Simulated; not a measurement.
**Tb: valence-band photoemission**

Wanted: projected DOS of Tb, weighted into photoemission and X-ray emission spectra, at several levels of theory.

Program: an electronic-structure code. Level of theory: DFT, PBEsol, plane-wave PAW, default files, scalar-relativistic, in the first sound run; inputs show where later runs differ. Results are calculated unless marked as measured.

In doubt: a part-filled 4f shell, where there is one, can sit in one of many states, so energies may not be the lowest and differences between runs may mislead; derivatives with an open 4f shell can jump between states, which bears on forces and vibrations.

## 1. Set-up

The structure is hexagonal, space group P6_3/mmc (No. 194). Conventional cell: a = 3.601 Å, b = 3.601 Å, c = 5.694 Å, α = 90.00°, β = 90.00°, γ = 120.00°. Nearest to Tb lie 12 Tb at 3.53 to 3.60 Å.

## 2. The base run

The base run gives the projected DOS, from which the spectra are built. The DOS is taken on a denser mesh than the density.

The input, input.yaml:

```yaml
crystal:
  lattice:
    - [3.601, 0.0, 0.0]
    - [-1.8005, 3.118557479, 0.0]
    - [0.0, 0.0, 5.6936]
  atoms:
    - { symbol: Tb, position: [0.6666666667, 0.3333333333, 0.75], spin: 6.0 }
    - { symbol: Tb, position: [0.3333333333, 0.6666666667, 0.25], spin: 6.0 }
magnetization:
  spin_polarized: true
kpoints:
  mp_grid: { grid: [12, 12, 8] }
  band_path:
    path:
      - [[0.0, 0.0, 0.0], [0.5, 0.0, 0.0], [0.333333, 0.333333, 0.0], [0.0, 0.0, 0.0], [0.0, 0.0, 0.5], [0.5, 0.0, 0.5], [0.333333, 0.333333, 0.5], [0.0, 0.0, 0.5]]
      - [[0.5, 0.0, 0.5], [0.5, 0.0, 0.0]]
      - [[0.333333, 0.333333, 0.5], [0.333333, 0.333333, 0.0]]
    npoints: 10
scf:
  occupations: { method: fermi_dirac, width: 0.05 }
  n_extra_bands: 8
hamiltonian:
  xc: pbesol
  pseudopotentials: { kind: paw }
output:
  forces: true
  stress: true
  dos:
    projected: true
    de: 0.05
    e_range: [-30, 12]
    nscf_kmesh: { grid: [24, 24, 12] }
  fatbands: true
```

Started as:

```bash
$ dft run input.yaml --threads 2 --pin off --max-ram 4096MiB --backend cpu --events-out ev --progress --plain --runs-dir out
```

Numbers of over 12 decimals in the logs are rounded to 6 here.

Output:

```text
Warning: the band count 27 (scf.n_extra_bands) hosts the net moment |M| = 12.0000 μB (N_el = 38) but caps the reachable moment at 2·n_bands − N_el = 16.0000 μB, below the 30 bands that the automatic rule leaves for it — a moment growing past the seed, or the majority channel's smearing tail, pins there with fewer empty majority states than that count leaves; raise or omit scf.n_extra_bands unless the cap is intended
Warning: where this run starts from atoms, the 4f shell of Tb (site 0, from 0) starts with a moment of 5.55 μB, by Hund's first rule and in the place of the 6.00 μB that the deck gives it, the electrons of either spin spread evenly over its orbitals. The first iterations hold it so, then one of them chooses the order of the orbitals in the run's own bands; that SCF has its whole band count from the start. From atoms the spins of two such shells start parallel, and a state with them opposed can lie lower; the other sense is tried behind the close alone, where the run goes by scf.lower_state_search: [rest of the remark cut]
Warning: where this run starts from atoms, the 4f shell of Tb (site 1, from 0) starts with a moment of 5.55 μB, by Hund's first rule and in the place of the 6.00 μB that the deck gives it, the electrons of either spin spread evenly over its orbitals. The first iterations hold it so, then one of them chooses the order of the orbitals in the run's own bands; that SCF has its whole band count from the start. From atoms the spins of two such shells start parallel, and a state with them opposed can lie lower; the other sense is tried behind the close alone, where the run goes by scf.lower_state_search: [rest of the remark cut]
Tb: projections on atomic orbitals take those of the free atom [Kr 4d10] 4f9 5s2 5p6 5d0 6s2, of charge +0.00 (hamiltonian.pseudopotentials.projection_atoms); the dataset's partial waves leave at most 4.5e-4 of an orbital's norm unspanned inside its sphere
scf.n_extra_bands = 8 over 19 filled bands (N_el = 38.0): the run solves 27 bands
Engine: dft, aarch64-unknown-linux-gnu
Pseudopotentials: kind: paw
Pseudopotential: Tb, paw, valence charge 19, recommended cutoff 420 eV (normal), Tb.paw
Functional definition: PBEsol
  exchange = pbesol_x
  correlation = pbesol_c
Crystal: 2 atoms, lattice volume = 63.939 Å³
Basis set: ecut = 420 eV, 1231 PW (Γ), exchange–correlation on 50×50×80 points (8 copies of the dense FFT grid, shifted against one another)
Bands: 27, of which v1, the nominal top of the filled ones, is band 19 counted from 1 (18 counted from 0)
Symmetry: 24 space group operations
Space group: P63/mmc (ITA 194), of the structure as read, at distance tolerance 4.0e-5 Å
Magnetic group: BNS 194.263 (UNI 1493), of the structure as read, at distance tolerance 4.0e-5 Å
k-points: 95 of 1152
Non-local potential: Tb, projectors of the file, l = 0: 3, l = 1: 2, l = 2: 2, l = 3: 3
PAW form: soft (Blöchl's): semilocal exchange-correlation on the pseudo side does not see the compensation charge
PAW frozen core: Tb, regenerated for the run's functional, and the local potential with it (the file was generated under x = pbe(κ = 0.804, μ = 0.219515), c = pbe(β = 0.066725))
PAW one-centre angular grid: Tb, 590 points (default); XC on 64 Gauss nodes
Initial density: superposition of atomic densities (chi_scale 0.1, normalization cell)
Initial wavefunctions: pseudopotential atomic-orbital guess
Functional: x = pbesol(κ = 0.804, μ = 0.123457), c = pbesol(β = 0.046)
SCF iter   1: F=—  HF=-19676.771356 eV  |F-HF|=—  |Δ(HF+E_count)|=         —  Δρ=3.28e-2 (↑5.25e-3 ↓3.28e-2)  dr2=6.72e-1  dr2_m=1.51e-1  M=11.454 μB ∫|m|=11.456 μB  β_m=0.30  ethr=3.10e-3  ⟨swp⟩=5.2  Hψ=18921  notcnv=0
preconditioner: auto → Kerker (q_TF=auto, 2.502 Å⁻¹)  [metal: Δε(μ)=0.003 eV  Ē_g=10.219 eV  σ=0.050 eV  W_gap=0.02  n_scr=22 (ndim 8)  ℏωp=27.1 eV  f_vac=0.000  D(μ)=2.27/eV (n_scr^D=22)]
spin=Collinear: Kerker preconditioning applied to the charge; magnetization (m = ρ↑ − ρ↓) channel mixes plain (no charge-response kernel on spin).
SCF iter   2: F=—  HF=-19675.806426 eV  |F-HF|=—  |Δ(HF+E_count)|=   9.65e-1  Δρ=2.55e-2 (↑5.42e-3 ↓2.55e-2)  dr2=3.31e-1  dr2_m=1.24e-1  M=11.510 μB ∫|m|=11.511 μB  β_m=0.55  ethr=1.77e-3  ⟨swp⟩=2.7  Hψ=10441  notcnv=0
SCF iter   3: F=—  HF=-19675.717407 eV  |F-HF|=—  |Δ(HF+E_count)|=   8.90e-2  Δρ=1.70e-2 (↑6.00e-3 ↓1.70e-2)  dr2=3.06e-1  dr2_m=1.95e-2  M=11.717 μB ∫|m|=11.720 μB  β_m=0.53  ethr=8.71e-4  ⟨swp⟩=3.4  Hψ=10718  notcnv=0
SCF iter   4: F=—  HF=-19674.235224 eV  |F-HF|=—  |Δ(HF+E_count)|=    1.48e0  Δρ=3.18e-3 (↑2.36e-3 ↓3.18e-3)  dr2=1.09e-2  dr2_m=2.65e-3  M=11.865 μB ∫|m|=11.867 μB  β_m=0.76  ethr=8.06e-4  ⟨swp⟩=3.4  Hψ=12493  notcnv=0  defer=7
SCF iter   5: F=—  HF=-19674.118715 eV  |F-HF|=—  |Δ(HF+E_count)|=   1.17e-1  Δρ=1.81e-3 (↑1.12e-3 ↓1.81e-3)  dr2=1.60e-3  dr2_m=1.01e-3  M=11.952 μB ∫|m|=11.952 μB  β_m=0.88  ethr=2.86e-5  ⟨swp⟩=2.3  Hψ=11682  notcnv=0
SCF iter   6: F=—  HF=-19674.103234 eV  |F-HF|=—  |Δ(HF+E_count)|=         —  Δρ=8.71e-3 (↑1.76e-4 ↓8.71e-3)  dr2=7.59e-3  dr2_m=1.11e-2  M=12.006 μB ∫|m|=12.006 μB  β_m=0.88  ethr=4.20e-6  ⟨swp⟩=2.7  Hψ=10514  notcnv=0
Mixer restart at iter 6: flushing history
iteration 6: the lowest order of the open f orbitals that was found in this iteration's bands is taken; no other order was found there
SCF iter   7: F=—  HF=-19674.214080 eV  |F-HF|=—  |Δ(HF+E_count)|=         —  Δρ=1.46e-3 (↑7.68e-4 ↓1.46e-3)  dr2=4.52e-4  dr2_m=3.50e-4  M=12.004 μB ∫|m|=12.004 μB  β_m=0.88  ethr=4.20e-6  ⟨swp⟩=2.2  Hψ=10513  notcnv=0
Mixer restart at iter 7: flushing history
SCF iter   8: F=—  HF=-19674.217182 eV  |F-HF|=—  |Δ(HF+E_count)|=         —  Δρ=1.30e-3 (↑4.68e-4 ↓1.30e-3)  dr2=1.22e-3  dr2_m=1.27e-4  M=12.001 μB ∫|m|=12.001 μB  β_m=0.88  ethr=1.19e-6  ⟨swp⟩=2.2  Hψ=10721  notcnv=0
Mixer restart at iter 8: flushing history
SCF iter   9: F=—  HF=-19674.218714 eV  |F-HF|=—  |Δ(HF+E_count)|=   1.53e-3  Δρ=1.02e-3 (↑1.02e-3 ↓6.18e-4)  dr2=9.99e-4  dr2_m=5.99e-5  M=12.000 μB ∫|m|=12.000 μB  β_m=0.72  ethr=1.19e-6  ⟨swp⟩=3.4  Hψ=13440  notcnv=0
SCF iter  10: F=—  HF=-19674.217506 eV  |F-HF|=—  |Δ(HF+E_count)|=   1.21e-3  Δρ=6.13e-4 (↑1.17e-4 ↓6.13e-4)  dr2=2.17e-4  dr2_m=4.01e-5  M=11.999 μB ∫|m|=11.999 μB  β_m=0.83  ethr=1.19e-6  ⟨swp⟩=2.3  Hψ=10950  notcnv=0
SCF iter  11: F=—  HF=-19674.217721 eV  |F-HF|=—  |Δ(HF+E_count)|=   2.15e-4  Δρ=1.80e-4 (↑2.65e-5 ↓1.80e-4)  dr2=2.14e-5  dr2_m=5.01e-6  M=11.995 μB ∫|m|=11.995 μB  β_m=0.93  ethr=5.71e-7  ⟨swp⟩=2.0  Hψ=10355  notcnv=0
SCF iter  12: F=—  HF=-19674.217743 eV  |F-HF|=—  |Δ(HF+E_count)|=   2.11e-5  Δρ=6.42e-5 (↑1.45e-5 ↓6.42e-5)  dr2=2.84e-6  dr2_m=6.75e-7  M=11.993 μB ∫|m|=11.993 μB  β_m=0.96  ethr=5.62e-8  ⟨swp⟩=2.0  Hψ=9533  notcnv=0
SCF iter  13: F=—  HF=-19674.217746 eV  |F-HF|=—  |Δ(HF+E_count)|=   3.39e-6  Δρ=1.15e-5 (↑4.98e-6 ↓1.15e-5)  dr2=6.73e-8  dr2_m=2.86e-8  M=11.991 μB ∫|m|=11.992 μB  β_m=0.97  ethr=7.48e-9  ⟨swp⟩=2.0  Hψ=9673  notcnv=0
SCF iter  14: F=—  HF=-19674.217746 eV  |F-HF|=—  |Δ(HF+E_count)|=   1.35e-7  Δρ=3.59e-6 (↑2.40e-6 ↓3.59e-6)  dr2=3.13e-9  dr2_m=3.93e-9  M=11.991 μB ∫|m|=11.991 μB  β_m=0.98  ethr=1.77e-10  ⟨swp⟩=2.9  Hψ=10329  notcnv=0
SCF iter  15: F=-19674.217746 eV  HF=-19674.217746 eV  |F-HF|=2.71e-8  |Δ(HF+E_count)|=   2.86e-8  Δρ=8.54e-6 (↑2.00e-6 ↓8.54e-6)  dr2=2.72e-8  dr2_m=1.19e-8  M=11.991 μB ∫|m|=11.991 μB  ethr=8.24e-12  ⟨swp⟩=2.2  Hψ=18427  notcnv=0
SCF 1 converged in 15 iterations: F = -19674.217746 eV  dr2 = 2.72e-8
  greatest PAW one-centre occupation: 0.996 electrons in one spin orbital (limit 2), on the Tb atom at site 1 (counted from 0), in its partial waves of l = 0
NSCF: frozen V_eff on 93 k-points
NSCF: frozen V_eff on 427 k-points
SCF converged after 15 iterations
Magnetization: 11.9906 μB (24.9953 up, 13.0047 down)
Absolute magnetization: 11.9908 μB (∫|ρ↑−ρ↓|, with the PAW one-centre terms)
Spin contamination: 0.1453 ħ² per cell (⟨S²⟩ above its minimum at these occupations)
Per-site moments (μB) at R_I (Å): [(5.926265, 1.454124), (5.926265, 1.454124)]
Free energy (F): -19674.217746 eV
Harris-Foulkes:  -19674.217746 eV  (|F-HF|=2.71e-8)
Internal energy: -19674.098525 eV  (E = F + TS)
E sigma→0 (E₀):  -19674.158136 eV
Entropy (-TS):   -0.119221 eV (-59.610 meV/atom)
Fermi energy:    12.221407 eV
--- Per-component energies (eV) ---
  E_band       = -40.899010
  E_kinetic    = 705.161842
  E_local      = -5676.663442  (includes V_loc(G=0)·N_el)
  E_nonlocal   = 1336.033686
  E_hartree    = 2285.746498
  E_xc         = -374.593650
  E_vxc        = -407.454870  (∫ρ·V_xc dr)
  E_paw        = -13221.533547  (= ΣΔE_a)
  E_vpaw       = -569.455214  (= ΣTr[D̂ρ^β])
  E_aug_tail   = -0.000010  (compensation charges beyond the density's cutoff)
  E_ewald      = -4729.726173
  E_core_change = 1.476272  (= ΣΔE_core)
  E_smearing   = -0.119221  (= −TS)
  E_closure    = 0.000000  (closes the sum)
  Σ components = -19674.217746   (vs F -19674.217746, Δ=0.00e0)
--- Forces (eV/Å), atoms counted from 1 ---
  atom   1  Tb    -0.00000000     0.00000000    -0.00000000
  atom   2  Tb     0.00000000    -0.00000000     0.00000000
  max |Σ_I F_I| component: 4.63e-18 eV/Å
--- Stress (GPa, compression-positive) ---
       -2.801650       0.000000      -0.000000
        0.000000      -2.801650      -0.000000
       -0.000000      -0.000000      -2.332838
  P = ⅓ Tr σ = -2.6454 GPa (-26.454 kbar)
--- Band table (eV; the first three rows and the last of 190) ---
  k-point 0 ↑: bands = [... 15 lower, 8.0459, 8.0516, 8.0532, 8.0532, 8.2373, 8.2489, 8.4027, 8.5071, ... 4 higher]
  k-point 1 ↑: bands = [... 15 lower, 8.0461, 8.0514, 8.0637, 8.0637, 8.2374, 8.2479, 8.4063, 8.5021, ... 4 higher]
  k-point 2 ↑: bands = [... 15 lower, 8.0467, 8.0507, 8.0751, 8.0751, 8.2379, 8.2453, 8.4167, 8.4886, ... 4 higher]
  k-point 94 ↓: bands = [... 15 lower, 12.3504, 12.5532, 12.5532, 12.5819, 12.5819, 12.6738, 12.6738, 12.8261, ... 4 higher]
```

It took 76 s on 2 threads of Arm Neoverse V2, shared host; peak memory 0.82 GiB.

This step gave:

- free energy: -19674.2177 eV
- energy at zero smearing: -19674.1581 eV
- smearing term TS: 0.1192 eV
- Fermi energy: 12.22 eV
- magnetization: 11.99 μB
- absolute magnetization: 11.99 μB
- site moments: 5.926, 5.926 μB
- symmetry operations: 24
- pressure: -2.645 GPa
- zero of energy: Fermi level
- share of occupied states in no projected shell: 0.0021 of the occupied states in the window
- DOS at the Fermi level: 14.30 states/eV/cell

Electronic bands along the path, in eV, zero at the Fermi level; # counts the bands kept:

```csv
point,up #16,up #17,up #18,up #19,down #3,down #4,down #5,down #6
Γ,-2.16,1.35,1.73,1.73,-0.15,-0.14,-0.07,-0.01
halfway,-1.11,-0.04,0.36,1.48,-0.17,-0.15,-0.10,0.02
M,-1.44,-1.03,0.18,1.39,-0.64,-0.07,0.03,0.07
halfway,-0.98,-0.97,-0.09,1.15,-0.55,-0.06,0.05,0.05
K,-0.67,-0.67,-0.34,1.08,-0.10,-0.01,-0.01,0.10
halfway,-0.73,-0.24,-0.01,1.41,-0.23,-0.19,-0.12,0.08
Γ,-2.16,1.35,1.73,1.73,-0.15,-0.14,-0.07,-0.01
halfway,-2.40,0.91,1.55,1.55,-0.19,-0.17,-0.10,0.00
A,-3.40,0.95,0.95,1.63,-0.23,-0.23,-0.04,-0.04
halfway,-2.38,0.23,0.23,1.26,-0.26,-0.26,-0.01,-0.01
L,-1.93,-0.04,-0.04,1.78,-0.13,-0.13,0.05,0.05
halfway,-1.47,0.19,0.19,0.85,-0.11,-0.11,0.03,0.03
H,-0.58,-0.36,-0.36,0.59,-0.23,-0.23,-0.02,-0.02
halfway,-2.08,0.18,0.18,1.04,-0.26,-0.26,0.00,0.00
A,-3.40,0.95,0.95,1.63,-0.23,-0.23,-0.04,-0.04
jump to L,-1.93,-0.04,-0.04,1.78,-0.13,-0.13,0.05,0.05
halfway,-1.45,-0.32,-0.28,1.80,-0.11,-0.07,-0.07,0.07
M,-1.44,-1.03,0.18,1.39,-0.64,-0.07,0.03,0.07
jump to H,-0.58,-0.36,-0.36,0.59,-0.23,-0.23,-0.02,-0.02
halfway,-0.63,-0.63,-0.30,0.81,-0.28,-0.02,-0.01,-0.01
K,-0.67,-0.67,-0.34,1.08,-0.10,-0.01,-0.01,0.10
```

Of the projections kept (Tb s, Tb d, Tb f, not projected), the largest for each band there; the rest of the weight can lie on other orbitals:

```csv
point,up #16,up #17,up #18,up #19,down #3,down #4,down #5,down #6
Γ,Tb d 0.84,not projected 1.00,Tb d 1.00,Tb d 1.00,Tb f 0.99,Tb f 1.00,Tb f 0.99,Tb f 0.98
M,Tb d 0.95,Tb d 0.98,Tb d 0.62,Tb d 1.00,Tb d 0.87,Tb f 0.99,Tb f 0.91,Tb f 0.99
K,Tb d 0.87,Tb d 0.87,Tb d 0.95,Tb d 0.98,Tb d 0.83,Tb f 0.97,Tb f 0.97,Tb d 0.89
Γ,Tb d 0.84,not projected 1.00,Tb d 1.00,Tb d 1.00,Tb f 0.99,Tb f 1.00,Tb f 0.99,Tb f 0.98
A,Tb s 0.74,Tb d 0.70,Tb d 0.70,Tb d 1.00,Tb f 0.96,Tb f 0.96,Tb f 0.98,Tb f 0.98
L,Tb d 0.87,Tb d 0.97,Tb d 0.97,not projected 0.53,Tb f 0.81,Tb f 0.81,Tb f 0.98,Tb f 0.98
```

The DOS has structure finer than the step of the table below, so its rows give means over 1 eV, whole bins alone (the curve runs from -24.6 to 0.175 eV). Peaks (eV: height): total -22.5: 16.6, -20.6: 14.6, -4.2: 72.4, -3.7: 18.4; Tb 4f -4.2: 71.9, -3.7: 18.0; Tb 5d -0.9: 2.27, -0.1: 2.90; Tb 6s -22.9: 0.0719, -21.1: 0.0808, -2.0: 0.458, 0.1: 0.159; Tb 6p* -4.2: 0.283, -3.7: 0.0600, 0.0: 0.123.

* holds the states left over by the projection beside any projected weight of its own. DOS against E, zero at the Fermi level; means over each step; values in states/eV/cell:

```csv
E (eV),total,Tb 4f,Tb 5d,Tb 6s,Tb 6p*,Tb 5p
-24,0,0,0,0,0,0
-23,4.94,0.00172,0.0732,0.0224,0,4.84
-22,1.06,2.3e-4,0.00371,4.7e-4,0,1.05
-21,5.82,0.00228,0.0940,0.0296,0,5.69
-20,0.185,0,4.3e-4,5.4e-5,0,0.184
-19,0,0,0,0,0,0
-18,0,0,0,0,0,0
-17,0,0,0,0,0,0
-16,0,0,0,0,0,0
-15,0,0,0,0,0,0
-14,0,0,0,0,0,0
-13,0,0,0,0,0,0
-12,0,0,0,0,0,0
-11,0,0,0,0,0,0
-10,0,0,0,0,0,0
-9,0,0,0,0,0,0
-8,0,0,0,0,0,0
-7,0,0,0,0,0,0
-6,0,0,0,0,0,0
-5,0.0248,2.9e-4,2.9e-4,0.0240,2.3e-4,0
-4,14.2,13.9,0.0234,0.193,0.0541,0
-3,0.462,0.00369,0.128,0.316,0.0144,0
-2,1.28,0.00636,0.813,0.424,0.0325,0
-1,2.22,0.101,1.83,0.236,0.0462,0
```

Simulated valence spectra by photon energy, shown to 13 eV, since a deeper line would dwarf them at some energies; the 100 % can be that line's tail at the edge; this run's widths, added to any smearing of the DOS itself: Gaussian 0.2 eV, Lorentzian 0.2 eV plus 0.03 an eV of depth. Table of intensity by binding energy, zero at the Fermi level; values in % of the maximum within 13 eV:

```csv
binding energy (eV),21.2 eV,60 eV,1486.7 eV,2150 eV,8047.8 eV
-1.0,2.44,0.648,0.608,0.666,1.56
-0.5,6.31,1.75,1.64,1.77,3.35
0.0,65.6,22.2,21.1,22.2,32.9
0.5,81.1,9.92,8.33,9.90,26.7
1.0,71.8,5.17,3.75,5.25,22.8
1.5,53.4,3.79,2.78,3.98,20.5
2.0,32.9,2.89,2.31,3.13,16.5
2.5,14.8,2.60,2.40,2.84,11.9
3.0,9.16,4.37,4.31,4.58,11.4
3.5,16.5,19.1,19.1,19.2,23.9
4.0,52.2,71.7,71.7,71.8,73.3
4.5,27.3,37.6,37.6,37.6,38.9
5.0,4.65,5.96,5.96,6.00,7.16
5.5,1.97,2.34,2.34,2.38,3.34
6.0,1.13,1.26,1.26,1.30,2.27
6.5,0.756,0.800,0.801,0.840,1.84
7.0,0.548,0.559,0.561,0.602,1.64
7.5,0.419,0.418,0.421,0.464,1.56
8.0,0.333,0.329,0.332,0.378,1.55
8.5,0.272,0.270,0.274,0.322,1.57
9.0,0.227,0.229,0.233,0.285,1.62
9.5,0.193,0.199,0.205,0.260,1.71
10.0,0.166,0.179,0.185,0.244,1.81
10.5,0.145,0.164,0.171,0.236,1.94
11.0,0.127,0.154,0.161,0.232,2.10
11.5,-,0.147,0.156,0.234,2.28
12.0,-,0.144,0.154,0.240,2.51
12.5,-,0.143,0.155,0.250,2.77
```

Maxima picked by a test of local sharpness, so broad peaks and shoulders can be missing; peaks within 0.45 eV of a curve's cut are left out. Valence peaks, by row:

```csv
photon energy (eV),binding energy (eV),height (% of the maximum within 13 eV),main shell,its share (%)
21.2,4.2,71.74,Tb 4f,97.84
21.2,0.2,100,Tb 5d,83.88
60,22.65,15.7,Tb 5p,99.21
60,20.8,15.61,Tb 5p,99.07
60,4.2,100,Tb 4f,99.88
60,0.15,28.78,Tb 4f,85.58
1487,22.65,18.18,Tb 5p,99.52
1487,20.8,18.07,Tb 5p,99.44
1487,4.2,100,Tb 4f,99.86
1487,0.1,27.16,Tb 4f,91.6
2150,22.65,37.19,Tb 5p,99.65
2150,20.8,36.96,Tb 5p,99.58
2150,4.2,100,Tb 4f,99.73
2150,0.15,28.73,Tb 4f,85.6
8048,22.65,541.6,Tb 5p,99.86
8048,20.8,538.1,Tb 5p,99.84
8048,4.2,100,Tb 4f,95.86
8048,0.15,45.18,Tb 4f,52.32
```

Window up to 0.2 eV. Shell moments, by row:

```csv
element,shell,occupied states an atom,centre of occupied part (eV),rms width of occupied part (eV),centre up to the window's top (eV),rms width up to the window's top (eV)
Tb,6s,0.6558,-3.108,3.976,-3.013,3.954
Tb,5p,5.883,-21.77,0.9514,-21.77,0.9514
Tb,6p*,0.09407,-2.033,1.53,-1.769,1.597
Tb,5d,2.114,-1.841,4.171,-1.58,3.942
Tb,4f,8.19,-3.522,1.443,-2.706,1.988
```

The spectra weight each projected shell by its atomic cross section (Dirac–Hartree–Slater) and angular factor, for linear light with the analyser at 0° from the polarisation. Broadening, on top of any smearing of the DOS itself: a Gaussian of 0.2 eV and a Lorentzian of 0.2 eV plus 0.03 times the binding energy (full widths), Fermi edge at 77 K. Curves are cut 10 eV under the photon energy, above any shell that the free atom's threshold puts out of reach, or at the lower edge of the window: 11.2 eV at 21.2 eV, 24.6 eV at 60 eV, 24.6 eV at 1486.7 eV, 24.6 eV at 2150 eV and 24.6 eV at 8047.8 eV. A star in tables and legends marks shells that hold the states left over by the projection (0.2 % of the filled ones), a stand-in for orbitals that the files don't project on. Dipole terms alone, which is rough above 3 keV; no background, satellites or final-state effects.

Share of each shell in the spectrum's area (%), by photon energy:

```csv
shell,21.2 eV,60 eV,1486.7 eV,2150 eV,8047.8 eV
Tb 5p,0.0,30.9,34.9,51.4,91.3
Tb 5d,70.5,5.7,3.3,3.9,2.2
Tb 4f,29.2,63.2,61.4,44.1,5.2
```

At the Fermi level the DOS is 14.30 states/eV a cell, and on the broadened curves Tb 4f holds 79 % of the total there.

(Continued in part 2 of 4.)

[Logs are printed without paths, hosts, clocks, repeated set-up lines and the standing remarks that a program may print on its own settings, such as how far it seeks lower states.]

[Hosts, paths, dates, database ids (printed as entryN), source tags and the programs' standing remarks are cut or masked in the printed files.]

[Maps of the electrostatic potential energy from the program leave out the sawtooth potential of an applied field or a dipole correction, so their vacuum need not be flat; work functions include it.]

[Peak lists hold at most the 14 tallest peaks of each spectrum; further lines can be left out.]
